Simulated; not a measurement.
## GaN (F-43m): modes against biaxial strain in the (111) plane

Wanted: the shifts of the zone-centre modes of GaN (F-43m) with strain.

Program: an electronic-structure code. Level of theory: DFT LDA, scalar-relativistic, plane waves, PAW; PAW set soft_1. Results are calculated unless marked as measured.

Most raw output is cut from this account.

### Step 1. Starting point

Symmetry: F-43m, No. 216, cubic system. Conventional cell: a = 4.507 Å, b = 4.507 Å, c = 4.507 Å, α = 90.00°, β = 90.00°, γ = 90.00°. Nearest to N lie 4 Ga at 1.95 Å. Nearest to Ga lie 4 N at 1.95 Å. Farther neighbours and most contacts between anions are not listed.

### Step 2. Relaxation

The cell and atoms are relaxed, since residual forces and stress would shift the frequencies.

The input, input.yaml:

```yaml
crystal:
  lattice:
    - [0.0, 2.2535006075, 2.2535006075]
    - [2.2535006075, 0.0, 2.2535006075]
    - [2.2535006075, 2.2535006075, 0.0]
  atoms:
    - { symbol: "N", position: [0.25, 0.25, 0.25] }
    - { symbol: Ga, position: [0.0, 0.0, 0.0] }
kpoints:
  mp_grid: { grid: [10, 10, 10] }
hamiltonian:
  xc: lda
  pseudopotentials: { kind: paw, paw: { folder: soft_1 }, xc_functional: pbe }
scf:
  occupations: { method: gaussian, width: 0.02 }
output:
  forces: true
  stress: true
  eigenvalues: true
relax:
  adjacent_minimum: "off"
  f_tol: 0.005
  max_steps: 80
  cell: { stress_tol: 0.05 }
```

The run is started by

```sh
dft run input.yaml --threads 4 --pin off --max-ram 10240MiB --backend cpu --events-out ev --progress --plain --runs-dir out
```

It took 7.2 s on 4 threads of Intel Xeon at 2.70GHz, shared host; peak memory 0.35 GiB; 23 s of CPU time.

The steps of the relaxation:

| step | energy less that of the first step (eV) | largest force component (eV/Å) | pressure (GPa) | volume (Å³) |
| --- | --- | --- | --- | --- |
| 1 | 0.0000 | 0.0000 | -6.50 | 22.89 |
| 2 | -0.0146 | 0.0000 | -2.70 | 22.42 |
| 3 | -0.0179 | 0.0000 | 0.16 | 22.10 |
| 4 | -0.0179 | 0.0000 | 0.00 | 22.12 |
| 5* | -0.0164 | 0.0000 | -0.11 | 22.12 |
| 6 | -0.0164 | 0.0000 | 0.00 | 22.11 |
| 7* | -0.0164 | 0.0000 | 0.00 | 22.11 |

Relaxation steps marked * repeat the geometry before them on a plane-wave basis chosen anew for their cell, so energy and pressure can jump there.

The run keeps the 24 symmetry operations that it works with, so distortions that break them were not tested.

```csv
"conventional cell, symmetrised",before,after,change
a (Å),4.507,4.455,-1.1 %
b (Å),4.507,4.455,-1.1 %
c (Å),4.507,4.455,-1.1 %
volume (Å³/atom),11.44,11.05,-3.4 %
```

Final coordinates:

```cif
data_structure
_symmetry_space_group_name_H-M 'P 1'
_symmetry_Int_Tables_number 1
_cell_length_a 3.1503
_cell_length_b 3.1503
_cell_length_c 3.1503
_cell_angle_alpha 60.000
_cell_angle_beta 60.000
_cell_angle_gamma 60.000
_cell_volume 22.11
loop_
_atom_site_label
_atom_site_type_symbol
_atom_site_fract_x
_atom_site_fract_y
_atom_site_fract_z
_atom_site_occupancy
N1 N 0.25000 0.25000 0.25000 1
Ga2 Ga 0.00000 0.00000 0.00000 1
```

This step gave:

```
pressure          : -0.001384 GPa
gap on the k-mesh : 1.961 eV
volume per atom   : 11.05 Å³
```

In this step the volume went from 11.44 to 11.05 Å³/atom.

### Step 3. Tight relaxation

Phonons need small forces and stress, so the relaxation is finished with tight tolerances on 12×12×12 k points.

input.yaml, the sections that differ from step 2:

```yaml
crystal:
  lattice:
    - [0.0, 2.227602511, 2.227602511]
    - [2.227602511, 0.0, 2.227602511]
    - [2.227602511, 2.227602511, 0.0]
  atoms:
    - { symbol: "N", position: [0.25, 0.25, 0.25] }
    - { symbol: Ga, position: [0.0, 0.0, 0.0] }
kpoints:
  mp_grid: { grid: [12, 12, 12] }
scf:
  occupations: { method: fixed }
relax:
  adjacent_minimum: "off"
  f_tol: 0.001
  max_steps: 60
  cell: { stress_tol: 0.01 }
# hamiltonian, output: as in step 2
```

The job ended after 2.4 s (4 threads; peak memory 0.35 GiB).

Little changed from the start: no atom moved by 0.005 Å and no cell edge by 0.1 %.

Numbers from this step:

| Quantity | Value |
| --- | --- |
| pressure | -7.36e-4 GPa |

The forces vanish by symmetry and the pressure is -0.001 GPa, within the tolerances set. The cell now holds 11.05 Å³/atom.

### Step 4. Modes at rest

The modes at rest are the reference of the series, and the response to a field gives the dielectric tensor and the Born charges.

Changes to input.yaml since step 3:

```diff
@@ -16,9 +16,6 @@
 output:
-  forces: true
-  stress: true
   eigenvalues: true
-relax:
-  adjacent_minimum: "off"
-  f_tol: 0.001
-  max_steps: 60
-  cell: { stress_tol: 0.01 }
+phonons:
+  method: dfpt
+  dielectric: true
+  rigid_motions: translations
```

Elapsed: 28 s, on 4 threads; peak memory 0.67 GiB.

Numbers from this step:

| Property | Result |
| --- | --- |
| sum-rule residual before enforcement | 3.83e-4 eV/Å² |
| miss of the charge sum rule | 1.74e-4 e |
| estimated error of the dielectric tensor | 0.01491 |
| estimated error of the Born charges | 0.01347 e |
| point group | -43m |
| highest optical mode at the zone centre (no LO-TO term) | 552.5 cm⁻¹ |
| lowest optical zone-centre mode | 552.5 cm⁻¹ |
| mean high-frequency dielectric constant | 5.758 |
| largest Born charge (third of the trace) | -2.632 e |
| mean static dielectric constant | 10.09 |
| top of the zone-centre spectrum with the field | 731.3 cm⁻¹ |

Without the LO-TO term. Patterns of degenerate modes are one choice out of their space. The modes at Γ (shares of kinetic energy by element, %):

```csv
mode,frequency (cm⁻¹),symmetry,N %,Ga %
1,0.0,acoustic,17,83
2,0.0,acoustic,17,83
3,0.0,acoustic,17,83
4,552.5,T2,83,17
5,552.5,T2,83,17
6,552.5,T2,83,17
```

Displacements in mode 4 (552.5 cm⁻¹), the largest set to 1:
```
N1   0.00  1.00  0.00
Ga2  0.00 -0.20  0.00
```

Optical modes at the zone centre, without and with the macroscopic field of the longitudinal modes; each column is sorted by frequency, so a row need not hold one and the same mode. Modes with and without the field, by row:

```csv
rank among optical modes,no field (cm⁻¹),"q along (1, 0, 0) (cm⁻¹)"
1,552.5,552.5
2,552.5,552.5
3,552.5,731.3
```

Born charge (rows field, columns displacement) (e), principal values of the symmetric part by kind of site:

```csv
atom,atoms with these values,low,middle,high,mean
N1,1,-2.63,-2.63,-2.63,-2.63
Ga2,1,2.63,2.63,2.63,2.63
```

In full for Ga2:

```
2.63 0.00 0.00
0.00 2.63 0.00
0.00 0.00 2.63
```

High-frequency dielectric tensor:

```
5.76 0.00 0.00
0.00 5.76 0.00
0.00 0.00 5.76
```

Static dielectric tensor (ions relaxed, fixed cell):

```
10.09  0.00  0.00
 0.00 10.09  0.00
 0.00  0.00 10.09
```

Transverse modes. Infrared lines, with heights relative to the strongest:

| position (cm⁻¹) | label | relative intensity |
| --- | --- | --- |
| 552 | T2 | 100 |

Before it was imposed, the acoustic sum rule was missed by 3.8e-4 eV/Å² and the charge sum rule by 1.7e-4 e. Small misses are needed for a sound result but don't prove that mesh and cutoff are converged. The lowest optical mode is real, 553 cm⁻¹.

### Step 5. A member of the series: biaxial strain of +4 % in the (111) plane

The cell takes a biaxial strain of +4 % in the (111) plane. The strained lengths are held, while the rest of the cell and the atoms relax.

input.yaml, the sections that differ from step 4:

```yaml
crystal:
  lattice:
    - [-0.0785178921, 2.2381887193, 2.2381887193]
    - [2.2381887193, -0.0785178921, 2.2381887193]
    - [2.2381887193, 2.2381887193, -0.0785178921]
  atoms:
    - { symbol: "N", position: [0.2519653351, 0.2519653351, 0.2519653351] }
    - { symbol: Ga, position: [-0.0019653351, -0.0019653351, -0.0019653351] }
  conventional_axes: [[-1, 1, 0], [0, -1, 1], [1, 1, 1]]
output:
  forces: true
  stress: true
  eigenvalues: true
relax:
  adjacent_minimum: "off"
  f_tol: 0.001
  max_steps: 60
  cell: { stress_tol: 0.01, fix: [a, b, gamma] }
# kpoints, hamiltonian, scf: as in step 4
# phonons: removed
```

It took 15 s on 4 threads; peak memory 0.43 GiB; 52 s of CPU time.

The steps of the relaxation:

```csv
step,energy less that of the first step (eV),largest force component (eV/Å),pressure (GPa),volume (Å³)
1,0.0000,0.0312,-11.26,23.60
2,-0.0007,0.0159,-10.75,23.52
3,-0.0007,0.0077,-10.66,23.51
4,-0.0007,0.0001,-10.70,23.51
5*,-0.0005,0.0000,-10.71,23.51
6,-0.0005,0.0000,-10.71,23.51
7*,-0.0005,0.0000,-10.71,23.51
```

Relaxation steps marked * repeat the geometry before them on a plane-wave basis chosen anew for their cell, so energy and pressure can jump there.

Forces are held to the 6 operations that the run works with; a distortion that breaks them can't arise in this run.

```csv
"conventional cell, symmetrised",before,after,change
a (Å),3.276,3.276,-0.0 %
b (Å),3.276,3.276,-0.0 %
c (Å),7.617,7.587,-0.4 %
volume (Å³/atom),11.80,11.75,-0.4 %
```

Final coordinates:

```xyz
2
Lattice="-0.0844 2.2323 2.2323 2.2323 -0.0844 2.2323 2.2323 2.2323 -0.0844" Properties=species:S:1:pos:R:3 pbc="T T T"
N     1.1060    1.1060    1.1060
Ga   -0.0109   -0.0109   -0.0109
```

Numbers from this step:

```yaml
pressure: -10.71 GPa
gap_on_the_k_mesh: 1.290 eV
volume_per_atom: 11.75 Å³
```

The largest force component left is 0.0073 meV/Å.

### Step 6. Zone-centre modes of the member: biaxial strain of +4 % in the (111) plane

The zone-centre modes follow for biaxial strain of +4 % in the (111) plane, with the response to a field.

input.yaml, the sections that differ from step 5:

```yaml
crystal:
  lattice:
    - [-0.0844094807, 2.2322971307, 2.2322971307]
    - [2.2322971307, -0.0844094807, 2.2322971307]
    - [2.2322971307, 2.2322971307, -0.0844094807]
  atoms:
    - { symbol: "N", position: [0.2524968456, 0.2524968456, 0.2524968456] }
    - { symbol: Ga, position: [-0.0024968456, -0.0024968456, -0.0024968456] }
output:
  eigenvalues: true
phonons:
  method: dfpt
  dielectric: true
  rigid_motions: translations
# kpoints, hamiltonian, scf: as in step 5
# relax: removed
```

Elapsed: 39 s, on 4 threads; peak memory 0.85 GiB; 2.2 min of CPU time.

This step gave:

```yaml
sum_rule_residual_before_enforcement: 8.42e-5 eV/Å²
miss_of_the_charge_sum_rule: 0.001137 e
estimated_error_of_the_dielectric_tensor: 0.02362
estimated_error_of_the_born_charges: 0.02526 e
point_group: 3m
highest_optical_mode_at_the_zone_centre_no_lo_to_term: 535.7 cm⁻¹
lowest_optical_zone_centre_mode: 484.6 cm⁻¹
mean_high_frequency_dielectric_constant: 6.224
largest_born_charge_third_of_the_trace: -2.668 e
mean_static_dielectric_constant: 11.36
top_of_the_zone_centre_spectrum_with_the_field: 677.9 cm⁻¹
```

Without the LO-TO term. Patterns of degenerate modes are one choice out of their space. Modes at Γ, with each element's share of the kinetic energy:

```
mode  frequency (cm⁻¹)  symmetry  N %  Ga %
   1               0.0  acoustic   17    83
   2               0.0  acoustic   17    83
   3               0.0  acoustic   17    83
   4             484.6         E   83    17
   5             484.6         E   83    17
   6             535.7        A1   83    17
```

Displacements in mode 4 (484.6 cm⁻¹), the largest set to 1:
```
N1   0.00 -1.00  1.00
Ga2  0.00  0.20 -0.20
```

Displacements in mode 6 (535.7 cm⁻¹), the largest set to 1:
```
N1   1.00  1.00  1.00
Ga2 -0.20 -0.20 -0.20
```

Transverse modes. Infrared lines, with heights relative to the strongest:

| position (cm⁻¹) | label | relative intensity |
| --- | --- | --- |
| 485 | E | 100 |
| 536 | A1 | 46 |

Without the LO-TO term the lowest optical mode is real, 485 cm⁻¹, and the highest lies at 535.7 cm⁻¹.

The log warns of the k mesh: “the force constants stand on the 12×12×12 k-mesh, whose period is 12.69 times the interband length at k = (0.0000, 0.0000, 0.0000), direct gap 1.290 eV, under 14: take them and everything formed from them as unconverged”. So the frequencies of this run count as unconverged too.

### Step 7. A member of the series: biaxial strain of -4 % in the (111) plane

The cell takes a biaxial strain of -4 % in the (111) plane. The strained lengths are held, while the rest of the cell and the atoms relax.

input.yaml, the sections that differ from step 6:

```yaml
crystal:
  lattice:
    - [0.0806476689, 2.2191460795, 2.2191460795]
    - [2.2191460795, 0.0806476689, 2.2191460795]
    - [2.2191460795, 2.2191460795, 0.0806476689]
  atoms:
    - { symbol: "N", position: [0.247480471, 0.247480471, 0.247480471] }
    - { symbol: Ga, position: [0.002519529, 0.002519529, 0.002519529] }
  conventional_axes: [[-1, 1, 0], [0, -1, 1], [1, 1, 1]]
output:
  forces: true
  stress: true
  eigenvalues: true
relax:
  adjacent_minimum: "off"
  f_tol: 0.001
  max_steps: 60
  cell: { stress_tol: 0.01, fix: [a, b, gamma] }
# kpoints, hamiltonian, scf: as in step 6
# phonons: removed
```

Wall time 13 s (4 threads); peak memory 0.42 GiB; 45 s of CPU time.

Step by step:

```csv
step,energy less that of the first step (eV),largest force component (eV/Å),pressure (GPa),volume (Å³)
1,0.0000,0.0998,15.81,20.67
2,-0.0011,0.0680,14.79,20.74
3,-0.0015,0.0050,14.21,20.77
4,-0.0015,0.0002,14.26,20.77
5*,-0.0018,0.0002,14.28,20.77
6,-0.0018,0.0000,14.26,20.77
7*,-0.0018,0.0000,14.26,20.77
```

Relaxation steps marked * repeat the geometry before them on a plane-wave basis chosen anew for their cell, so energy and pressure can jump there.

Forces are held to the 6 operations that the run works with; a distortion that breaks them can't arise in this run.

```
conventional cell, symmetrised  before  after  change
                         a (Å)   3.024  3.024  +0.0 %
                         b (Å)   3.024  3.024  +0.0 %
                         c (Å)   7.827  7.866  +0.5 %
              volume (Å³/atom)   10.33  10.38  +0.5 %
```

The relaxed structure:

```xyz
2
Lattice="0.0881 2.2266 2.2266 2.2266 0.0881 2.2266 2.2266 2.2266 0.0881" Properties=species:S:1:pos:R:3 pbc="T T T"
N     1.1196    1.1196    1.1196
Ga    0.0157    0.0157    0.0157
```

This step gave:

* pressure: 14.26 GPa
* gap on the k-mesh: 2.073 eV
* volume per atom: 10.38 Å³

The largest force component left is 6.5e-4 meV/Å.

[end of part 1 of 2]

[Logs are printed without paths, hosts, clocks, repeated set-up lines and the standing remarks that a program may print on its own settings, such as how far it seeks lower states.]

[Hosts, paths, dates, database ids (printed as entryN), source tags and the programs' standing remarks are cut or masked in the printed files.]
